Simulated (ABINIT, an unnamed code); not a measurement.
# AgCl (Pm-3m): Bethe-Salpeter spectra with ABINIT, part 2 of 4

Wanted: excitons and ε₂ of AgCl (Pm-3m), with cost.

ABINIT 10.8.3 and the unnamed code; LDA and many-body steps on it, plane waves. Known limits of the many-body steps: not at the basis limit; d shell near the gap, gap tends to lie low; no spin-orbit coupling; coarse k mesh; bindings not settled in the k mesh.

So far. Step 4 (Self-energy, 4×4×4 mesh, 49 bands, screening to 119.7 …): The gap on the mesh goes from 0.27 eV to 1.71 eV, a correction of +1.43 eV. Step 5 (Excitons): The lowest state lies at 2.878 eV, 0.344 eV under the direct gap.

## Step 6: Triplet (no exchange term)

Level of this step: Bethe-Salpeter equation on LDA with a scissors shift, plane waves, norm-conserving pseudopotentials (ABINIT).

File run.abi:

```
acell 3*1.0 Angstrom
rprim 
  3.433973000000 0.000000000000 0.000000000000
  0.000000000000 3.433973000000 0.000000000000
  0.000000000000 0.000000000000 3.433973000000
ntypat 2
znucl 47 17
natom 2
typat 1 2
xred 
  0.000000000000 0.000000000000 0.000000000000
  0.500000000000 0.500000000000 0.500000000000
pp_dirpath "pseudos"
pseudos "Ag.upf, Cl.upf"
ecut 39
ngkpt 4 4 4
nshiftk 1
shiftk 0 0 0
kptopt 1
chksymbreak 0
istwfk *1
occopt 1
irdwfk 1
optdriver 99
bs_calctype 1
mbpt_sciss 1.435 eV
bs_loband 6
nband 15
bs_exchange_term 0
bs_coulomb_term 11
bs_coupling 0
bs_algorithm 1
bs_freq_mesh 0 7 0.05 eV
zcut 0.15 eV
ecuteps 4
ecutwfn 19.5
inclvkb 2
irdscr 1
indata_prefix "in"
outdata_prefix "out"
tmpdata_prefix "tmp"
```

Command:

```
OMP_NUM_THREADS=1 mpirun -n 4 abinit run.abi > log
```

Numbers of over 12 decimals in the logs are rounded to 6 here.

Output:

```text
.Version 10.8.3 of ABINIT. v10.8.2 released Aug 2026.

 Symmetries : space group Pm -3 m (#221); Bravais cP (primitive cubic)
[... echo of the input left out ...]
== DATASET  1 ==================================================================
-   mpi_nproc: 4, omp_nthreads: 1 (-1 if OMP is not activated)

--- !DatasetInfo
iteration_state: {dtset: 1, }
dimensions: {natom: 2, nkpt: 10, mband: 15, nsppol: 1, nspinor: 1, nspden: 1, mpw: 1141, }
cutoff_energies: {ecut:  19.5, pawecutdg:  -1.0, }
electrons: {nelect:   2.60000000E+01, charge:   0.00000000E+00, occopt:   1.00000000E+00, tsmear:   1.00000000E-02, }

 Exciton: Calculation of dielectric properties by solving the Bethe-Salpeter equation
 in frequency domain and reciprocal space on a transitions basis set.
 Based on a program developed by L. Reining, V. Olevano, F. Sottile,
 S. Albrecht, and G. Onida. Incorporated in ABINIT by M. Giantomassi.

.Using double precision arithmetic ; gwpc =  8

[... cell and pseudopotentials left out ...]
--------------------------------------------------------------------------------

 ==== K-mesh for the wavefunctions ====
 Number of points in the irreducible wedge :    10
[... list of points left out ...]
 Together with 48 symmetry operations and time-reversal symmetry
 yields    64 points in the full Brillouin Zone.

 ==== Q-mesh for the screening function ====
 Number of points in the irreducible wedge :    10
[... list of points left out ...]
 Together with 48 symmetry operations and time-reversal symmetry
 yields    64 points in the full Brillouin Zone.

 vcoul_init : cutoff-mode = AUXILIARY_FUNCTION
 q-points for optical limit:   1
     1)      0.000010    0.000020    0.000030
 setmesh: FFT mesh size selected  =    20x   20x   20
[...]
average of density, n =  0.095063
 r_s =    1.3592
 omega_plasma =   29.7415 [eV]

. Writing resonant excitonic Hamiltonian on file out_BSR; file size=   0.01 [Gb].
 Direct diagonalization of the resonant excitonic Hamiltonian, Matrix size= 1024
. Using LAPACK sequential version.
 Excitonic eigenvalues in eV up to n=   32
   2.85888   2.85889   2.85896   3.15068   3.15096   3.15121   3.83186   3.83316
   3.83416   3.86160   3.86166   3.86177   3.92741   3.92746   3.92754   3.93985
   3.93987   3.93989   4.08619   4.08760   4.40194   4.40329   4.40673   4.42264
   4.47862   4.48662   4.51468   4.51775   4.55211   4.70542   4.70698   4.73597

 First excitonic eigenvalue=    2.86 [eV]
 Last  excitonic eigenvalue=   13.43 [eV]

 GW  direct gap       3.22  0.00 [eV]
 EXC direct gap       2.86  0.00 [eV]
 EXC binding energy   0.36  0.00 [eV]

 Excitonic eigenvalues up to the GW energy gap [eV]
  1 (  2.86  0.00)
  2 (  2.86  0.00)
  3 (  2.86  0.00)
  4 (  3.15  0.00)
  5 (  3.15  0.00)
  6 (  3.15  0.00)

 Macroscopic dielectric function:
 omega [eV] <KS_RPA_nlf>  <GW_RPA_nlf>  <BSE>
   0.0000   7.2654   0.0000   5.3516   0.0000   6.0274   0.0000
   0.0500   7.2675   0.0129   5.3521   0.0030   6.0282   0.0048
   0.1000   7.2738   0.0258   5.3536   0.0060   6.0306   0.0097
[...]
0.4000   7.4047   0.1112   5.3840   0.0247   6.0793   0.0398
   0.4500   7.4435   0.1278   5.3927   0.0279   6.0933   0.0452

 Writing KS-RPA macroscopic dielectric function without local fields to file: out_RPA_NLF_MDF
 Writing GW-RPA macroscopic dielectric function without local fields to file: out_GW_NLF_MDF
 Writing EXC Macroscopic dielectric function to file: out_EXC_MDF

== END DATASET(S) ==============================================================
================================================================================

 -outvars: echo values of variables after computation  --------
           etotal      0.0000000000E+00
            nband          15
             nkpt          10
          spgroup         221
 [... the other variables as echoed above ...]

 Calculation completed.
```

On 4 MPI ranks of Intel Xeon 6975P-C (Granite Rapids), shared host.

The lowest triplet lies at 2.859 eV; without spin-orbit coupling triplets are dark, so no spectrum is read.

## Step 7: Beyond Tamm-Dancoff

Edit run.abi of step 6 so:

```diff
@@ -28,5 +28,5 @@
 nband 15
-bs_exchange_term 0
+bs_exchange_term 1
 bs_coulomb_term 11
-bs_coupling 0
+bs_coupling 1
 bs_algorithm 1
```

Output:

```text
.Version 10.8.3 of ABINIT. v10.8.2 released Aug 2026.

 Symmetries : space group Pm -3 m (#221); Bravais cP (primitive cubic)
[... echo of the input left out ...]
== DATASET  1 ==================================================================
-   mpi_nproc: 4, omp_nthreads: 1 (-1 if OMP is not activated)

--- !DatasetInfo
iteration_state: {dtset: 1, }
dimensions: {natom: 2, nkpt: 10, mband: 15, nsppol: 1, nspinor: 1, nspden: 1, mpw: 1141, }
cutoff_energies: {ecut:  19.5, pawecutdg:  -1.0, }
electrons: {nelect:   2.60000000E+01, charge:   0.00000000E+00, occopt:   1.00000000E+00, tsmear:   1.00000000E-02, }

 Exciton: Calculation of dielectric properties by solving the Bethe-Salpeter equation
 in frequency domain and reciprocal space on a transitions basis set.
 Based on a program developed by L. Reining, V. Olevano, F. Sottile,
 S. Albrecht, and G. Onida. Incorporated in ABINIT by M. Giantomassi.

.Using double precision arithmetic ; gwpc =  8

[... cell and pseudopotentials left out ...]
--------------------------------------------------------------------------------

 ==== K-mesh for the wavefunctions ====
 Number of points in the irreducible wedge :    10
[... list of points left out ...]
 Together with 48 symmetry operations and time-reversal symmetry
 yields    64 points in the full Brillouin Zone.

 ==== Q-mesh for the screening function ====
 Number of points in the irreducible wedge :    10
[... list of points left out ...]
 Together with 48 symmetry operations and time-reversal symmetry
 yields    64 points in the full Brillouin Zone.

 vcoul_init : cutoff-mode = AUXILIARY_FUNCTION
 q-points for optical limit:   1
     1)      0.000010    0.000020    0.000030
 setmesh: FFT mesh size selected  =    20x   20x   20
[...]
q = (  0.000000  1.032799  0.000000) [r.l.u.]
 q = (  0.000000  0.000000  1.032799) [r.l.u.]
 q = (  1.032799  0.000000  0.000000) [r.l.u.]
 q = (  0.000000  1.032799  0.000000) [r.l.u.]
 q = (  0.000000  0.000000  1.032799) [r.l.u.]
 Number of electrons calculated from density =   25.9777; Expected =   26.0000
 average of density, n =  0.095063
 r_s =    1.3592
 omega_plasma =   29.7415 [eV]

. Writing resonant excitonic Hamiltonian on file out_BSR; file size=   0.01 [Gb].
. Writing coupling excitonic Hamiltonian on file out_BSC; file size=   0.01 [Gb].
. Direct diagonalization of the full excitonic Hamiltonian, Matrix size= 2048
. Using LAPACK sequential version to solve FHv = ev with H positive definite.
 First excitonic eigenvalue:    2.88 [eV].
 Last  excitonic eigenvalue:   13.67 [eV].

 GW  direct gap       3.22  0.00 [eV]
 EXC direct gap       2.88  0.00 [eV]
 EXC binding energy   0.34  0.00 [eV]

 Excitonic eigenvalues up to the GW energy gap [eV]
*** (  2.88  0.00)
*** (  2.88  0.00)
*** (  2.88  0.00)
*** (  3.18  0.00)
*** (  3.18  0.00)
*** (  3.18  0.00)

 Macroscopic dielectric function:
 omega [eV] <KS_RPA_nlf>  <GW_RPA_nlf>  <BSE>
   0.0000   7.2654   0.0000   5.3516   0.0000   5.8858   0.0000
   0.0500   7.2675   0.0129   5.3521   0.0030   5.8866   0.0046
   0.1000   7.2738   0.0258   5.3536   0.0060   5.8889   0.0092
[...]
0.4000   7.4047   0.1112   5.3840   0.0247   5.9353   0.0380
   0.4500   7.4435   0.1278   5.3927   0.0279   5.9487   0.0431

 Writing KS-RPA macroscopic dielectric function without local fields to file: out_RPA_NLF_MDF
 Writing GW-RPA macroscopic dielectric function without local fields to file: out_GW_NLF_MDF
 Writing EXC Macroscopic dielectric function to file: out_EXC_MDF

== END DATASET(S) ==============================================================
================================================================================

 -outvars: echo values of variables after computation  --------
           etotal      0.0000000000E+00
            nband          15
             nkpt          10
          spgroup         221
 [... the other variables as echoed above ...]

 Calculation completed.
```

Numbers from this step:

- direct gap of the transition levels: 3.222 eV
- transitions in the window: 1024
- lowest state: 2.88 eV
- binding of the lowest state below the direct gap: 0.3420 eV
- Coulomb term of one mesh cell: 0.3564 eV

The binding is 0.96 times the screened Coulomb term of one mesh cell (0.36 eV), so it is not shown settled.

The lowest state lies at 2.880 eV, 0.342 eV under the direct gap.

The ε₂ has structure finer than the step of the table below, so its rows give means over 0.2 eV, whole bins alone (the curve runs from 0 to 6.95 eV). Peaks (eV: height): BSE 2.90: 14.2, 3.90: 15.6, 5.35: 7.46; no electron-hole interaction 3.20: 11.0, 4.25: 14.9, 6.05: 8.55; Kohn-Sham, no shift 1.80: 11.1, 2.80: 14.6, 4.60: 8.49, 6.85: 9.64.

Mean over the three Cartesian directions of q; broadening 0.15 eV; transition window only. Limits: finite bands, cutoff and mesh; d shell near the gap, gap tends to lie low; no spin-orbit coupling; coarse k mesh; exciton not shown settled in the k mesh. Table of ε₂ by photon energy; means over each step:

```
photon energy (eV)     BSE  no electron-hole interaction  Kohn-Sham, no shift
               0.2  0.0186                        0.0122               0.0527
               0.4  0.0381                        0.0247                0.112
               0.6  0.0593                        0.0381                0.186
               0.8  0.0835                        0.0529                0.292
               1.0   0.112                        0.0697                0.465
               1.2   0.148                        0.0896                0.803
               1.4   0.195                         0.114                 1.67
               1.6   0.261                         0.145                 4.87
               1.8   0.359                         0.186                 9.80
               2.0   0.519                         0.244                 4.47
               2.2   0.818                         0.333                 2.23
               2.4    1.50                         0.482                 2.43
               2.6    3.69                         0.771                 5.41
               2.8    11.0                          1.48                 13.0
               3.0    9.28                          3.98                 7.09
               3.2    3.50                          9.74                 2.62
               3.4    2.62                          5.43                 1.64
               3.6    4.37                          2.40                 1.72
               3.8    11.9                          2.30                 3.22
               4.0    10.3                          4.52                 4.69
               4.2    3.50                          12.1                 6.43
               4.4    1.84                          8.65                 6.64
               4.6    1.57                          3.02                 8.07
               4.8    2.31                          1.73                 5.54
               5.0    4.34                          1.65                 4.08
               5.2    5.67                          2.83                 4.64
               5.4    6.91                          4.60                 2.83
               5.6    6.87                          6.09                 3.10
               5.8    5.67                          6.61                 4.09
               6.0    3.57                          7.95                 5.35
               6.2    4.21                          6.19                 5.12
               6.4    3.58                          4.04                 4.56
               6.6    2.92                          4.77                 5.57
               6.8    4.83                          3.08                 8.86
```

## Step 8: Dielectric constant by perturbation theory

This step: unnamed code; DFT, LDA, linear response to an electric field, plane waves, PAW.

The response to a uniform field gives ε∞, a yardstick for the screening that GW builds on its mesh.

File input.yaml:

```yaml
crystal:
  lattice:
    - [3.433973, 0.0, 0.0]
    - [0.0, 3.433973, 0.0]
    - [0.0, 0.0, 3.433973]
  atoms:
    - { symbol: Ag, position: [0.0, 0.0, 0.0] }
    - { symbol: Cl, position: [0.5, 0.5, 0.5] }
kpoints:
  mp_grid: { grid: [6, 6, 6] }
hamiltonian:
  xc: lda
scf:
  occupations: { method: fixed }
dielectric: {}
```

Command:

```
dft run input.yaml --threads 4 --pin off --max-ram 5529MiB --backend cpu --events-out ev --progress --plain --runs-dir out
```

Output:

```text
Engine: dft, x86_64-unknown-linux-gnu
Pseudopotentials: kind: paw
Pseudopotential: Ag, paw, valence charge 19, recommended cutoff 420 eV (normal), Ag.paw
Pseudopotential: Cl, paw, valence charge 7, recommended cutoff 420 eV (normal), Cl.paw
Functional definition: SPW92
  exchange = slater_x
  correlation = pw_c
Crystal: 2 atoms, lattice volume = 40.494 Å³
[...]
site 0:
         1.60684   -0.00000    0.00000
         0.00000    1.60684    0.00000
         0.00000    0.00000    1.60684
    site 1:
        -1.60684    0.00000   -0.00000
        -0.00000   -1.60684    0.00000
         0.00000   -0.00000   -1.60684
  Z* charge neutrality: 5.299e-4 e pre-enforcement
  solved inside a basis spanned on kpoints, on 12×12×12 k-points, its susceptibility summed on 16×16×16: ε∞ is read to err by 2.2e-2, Z* by 2.0e-2 e (field_mesh: kpoints solves on kpoints); Z* is corrected for what the basis lacks
[key lines of the parts left out:]
SCF converged after 8 iterations
Free energy (F): -8502.526981 eV
Fermi energy:    8.120830 eV
```

The job ended after 4.2 s (4 threads; peak memory 0.52 GiB; 14 s of CPU time).

The field response gives a mean ε∞ of 6.30, which the model screening below takes as its input.

## Step 9: Model screening

This step: ABINIT 10.8.3; Bethe-Salpeter equation on LDA with a scissors shift, plane waves, norm-conserving pseudopotentials.

Edit run.abi of step 7 so:

```diff
@@ -27,8 +27,8 @@
 bs_loband 6
-nband 15
+nband 16
 bs_exchange_term 1
-bs_coulomb_term 11
-bs_coupling 1
-bs_algorithm 1
-bs_freq_mesh 0 7 0.05 eV
+bs_coulomb_term 21
+bs_coupling 0
+bs_algorithm 2
+bs_freq_mesh 0 9 0.05 eV
 zcut 0.15 eV
@@ -37,3 +37,6 @@
 inclvkb 2
-irdscr 1
+mdf_epsinf 6.3
+irdden 1
+bs_haydock_niter 300
+bs_haydock_tol -0.02 0
 indata_prefix "in"
```

Command:

```
OMP_NUM_THREADS=1 mpirun -n 4 abinit run.abi > log
```

Output:

```text
.Version 10.8.3 of ABINIT. v10.8.2 released Aug 2026.

 Symmetries : space group Pm -3 m (#221); Bravais cP (primitive cubic)
[... echo of the input left out ...]
== DATASET  1 ==================================================================
-   mpi_nproc: 4, omp_nthreads: 1 (-1 if OMP is not activated)

--- !DatasetInfo
iteration_state: {dtset: 1, }
dimensions: {natom: 2, nkpt: 10, mband: 16, nsppol: 1, nspinor: 1, nspden: 1, mpw: 1141, }
cutoff_energies: {ecut:  19.5, pawecutdg:  -1.0, }
[...]
0.0500   7.8695   0.0130   5.8610   0.0031   6.6198   0.0052
   0.1000   7.8759   0.0262   5.8626   0.0062   6.6224   0.0104
[...]
0.4000   8.0084   0.1125   5.8939   0.0254   6.6749   0.0430
   0.4500   8.0476   0.1292   5.9028   0.0288   6.6900   0.0488

== END DATASET(S) ==============================================================
================================================================================

 -outvars: echo values of variables after computation  --------
           etotal      0.0000000000E+00
            nband          16
             nkpt          10
          spgroup         221
 [... the other variables as echoed above ...]

 Calculation completed.
```

This step gave:

| Quantity | Value |
| --- | --- |
| direct gap of the transition levels | 3.222 eV |
| transitions in the window | 1536 |
| Coulomb term of one mesh cell | 0.4725 eV |

The ε₂ has structure finer than the step of the table below, so its rows give means over 0.2 eV, whole bins alone (the curve runs from 0 to 9 eV). Peaks (eV: height): BSE 2.75: 14.1, 3.75: 15.8, 5.55: 8.45, 7.70: 10.8, 8.90: 6.97; no electron-hole interaction 3.20: 11.0, 4.25: 15.0, 6.05: 9.37, 8.30: 12.9; Kohn-Sham, no shift 1.80: 11.1, 2.80: 14.6, 4.65: 9.36, 6.85: 13.0, 8.00: 7.78, 8.85: 5.36.

Mean over the three Cartesian directions of q; broadening 0.15 eV; transition window only. Limits: finite bands, cutoff and mesh; d shell near the gap, gap tends to lie low; no spin-orbit coupling; coarse k mesh; exciton not shown settled in the k mesh. Table of ε₂ by photon energy; means over each step:

```
photon energy (eV)     BSE  no electron-hole interaction  Kohn-Sham, no shift
               0.2  0.0210                        0.0125               0.0534
               0.4  0.0431                        0.0255                0.113
               0.6  0.0673                        0.0392                0.188
               0.8  0.0950                        0.0544                0.295
               1.0   0.128                        0.0716                0.468
               1.2   0.171                        0.0919                0.807
               1.4   0.228                         0.117                 1.67
               1.6   0.309                         0.148                 4.87
               1.8   0.435                         0.190                 9.81
               2.0   0.656                         0.249                 4.48
               2.2    1.11                         0.338                 2.24
               2.4    2.33                         0.487                 2.45
               2.6    6.98                         0.777                 5.42
               2.8    12.2                          1.49                 13.0
               3.0    5.09                          3.99                 7.11
               3.2    2.70                          9.75                 2.64
               3.4    3.19                          5.44                 1.66
               3.6    7.85                          2.42                 1.76
               3.8    14.0                          2.31                 3.26
               4.0    5.75                          4.53                 4.76
               4.2    2.40                          12.2                 6.54
               4.4    1.67                          8.67                 6.89
               4.6    1.91                          3.04                 8.82
               4.8    3.69                          1.76                 6.27
               5.0    5.18                          1.69                 4.34
               5.2    7.42                          2.87                 4.78
               5.4    7.30                          4.66                 2.94
               5.6    7.96                          6.19                 3.23
               5.8    4.94                          6.82                 4.27
               6.0    4.08                          8.59                 5.69
               6.2    4.50                          7.02                 5.47
               6.4    3.04                          4.34                 5.08
               6.6    4.11                          4.92                 6.90
               6.8    5.82                          3.19                 11.8
               7.0    5.62                          3.03                 9.40
               7.2    4.73                          4.13                 5.04
               7.4    5.01                          5.44                 2.94
               7.6    8.75                          5.69                 2.97
               7.8    9.38                          4.97                 5.00
               8.0    6.19                          6.35                 7.40
               8.2    4.47                          11.1                 4.45
               8.4    2.95                          10.3                 2.80
               8.6    3.62                          5.67                 2.84
               8.8    6.12                          3.09                 4.78
```

(Continued in part 3 of 4.)

[Paths, hosts, dates, memory and timing lines, banners, echoed tables and standing remarks are left out of the program output.]

[Logs are printed without paths, hosts, clocks, repeated set-up lines and the standing remarks that a program may print on its own settings, such as how far it seeks lower states.]

[Runs of the session that timed out or met a known fault of the program may be left out.]

[Hosts, paths, dates, database ids (printed as entryN), source tags and the programs' standing remarks are cut or masked in the printed files.]

[G0W0 gaps are taken among the corrected bands and points alone; a level outside them can change the order at an edge.]

[Where the unnamed code stands beside ABINIT at settings called matched, ABINIT's density can come from a denser mesh and the files from another edition; pairs whose starting gaps differed by over 0.03 eV were left out, so agreement reads better than it is.]
